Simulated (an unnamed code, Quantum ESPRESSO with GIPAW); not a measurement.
# Working through the 13C shielding tensor of KCdCO3F

A GIPAW calculation (PBE, plane-wave PAW, Quantum ESPRESSO with GIPAW in a patched development version; no macroscopic shape term) gives this shielding tensor, in ppm and Cartesian axes, for one C site of KCdCO3F (atom 13; CO3; site symmetry -6):

```
    -35.71        6.06        0.00
     -6.06      -35.71        0.00
      0.00        0.00       34.88
```

The cell is the P-6c2 form of a database entry, atoms relaxed, static and at 0 K.

Shifts follow from reference lines fitted to measured solids with this functional and these files. 13C: δ = (172.7 − σ) / 1.041, zero at TMS, fitted to 5 measured values, from C, C3H4O4 and SiC, with a scatter of 1.3 ppm r.m.s., with σ taken with the shape term of a sphere (8.5 ppm here). Kinds of site that fitted badly were split off after the misses were seen, so the scatter is that of the points kept.

**Task.** Find the isotropic shielding, the principal values, span and skew, and the reduced anisotropy and asymmetry, and turn them into shifts.

1. The isotropic value is a third of the trace: (-35.71 − 35.71 + 34.88) / 3 = -12.2 ppm.

2. Line positions depend to first order on the symmetric part alone, (σ + σᵀ)/2. The antisymmetric part, at most 6.1 ppm here, drops out. Less the isotropic value, the symmetric part is

```
    -23.53        0.00        0.00
      0.00      -23.53        0.00
      0.00        0.00       47.06
```

3. For this traceless matrix D, let p = tr(D²)/6 = 553.7 and q = det(D)/2 = 13028. With φ = arccos(q / p^(3/2)) / 3 = 0.00°, the eigenvalues are 2√p cos(φ + 120°·m): 47.1, -23.5 and -23.5. So σ11 = -35.7, σ22 = -35.7 and σ33 = 34.9 ppm.

4. Span Ω = σ33 − σ11 = 70.6 ppm. Skew κ = 3(σ_iso − σ22)/Ω = 1.00.

5. In the Haeberlen order, zz is the value farthest from σ_iso (34.9), yy the nearest (-35.7). The reduced anisotropy is σ_zz − σ_iso = 47.1 ppm and η = (σ_yy − σ_xx)/(σ_zz − σ_iso) = 0.00. η = 0 and κ = ±1 follow from the axis through the site.

6. On the shift scale δ = (172.7 − σ − 8.5) / 1.041: δ_iso = 169.4 ppm, δ11 = 192.1, δ22 = 192.1, δ33 = 124.2 ppm. From the shielding alone, a static powder pattern of a rigid site has its edges at δ11 and δ33 and its peak at δ22. The line's scatter, 1.3 ppm, is the least error to expect on δ_iso. The slope was fitted to isotropic values, so its use on principal values is an assumption. The sphere's term is a rough estimate taken as isotropic; its anisotropy can move the principal values by a few ppm, most in hexagonal and trigonal cells, where this build's susceptibility is unreliable.

Wall times in the study that this comes from, which may hold more runs than are used here (PBE, KCdCO3F, 14 atoms, k-mesh 6×6×3, cutoff 55 Ry), all on 8 MPI ranks of Intel Xeon 6975P-C (Granite Rapids), shared host:

| program | run | wall time |
| --- | --- | --- |
| Quantum ESPRESSO's pw.x | SCF | 93 s |
| Quantum ESPRESSO's gipaw.x | NMR shieldings | 8.1 min |

Each time is that of one step. Some steps read the files of earlier runs, which need not all be listed here.

[Banner, clock, file and message-heading lines were taken out of the pw.x and gipaw.x logs.]

[Logs are printed without paths, hosts, clocks, repeated set-up lines and the standing remarks that a program may print on its own settings, such as how far it seeks lower states.]

[Hosts, paths, dates, database ids (printed as entryN), source tags and the programs' standing remarks are cut or masked in the printed files.]

[This study's Quantum ESPRESSO runs used a patched development version (8.0dev).]
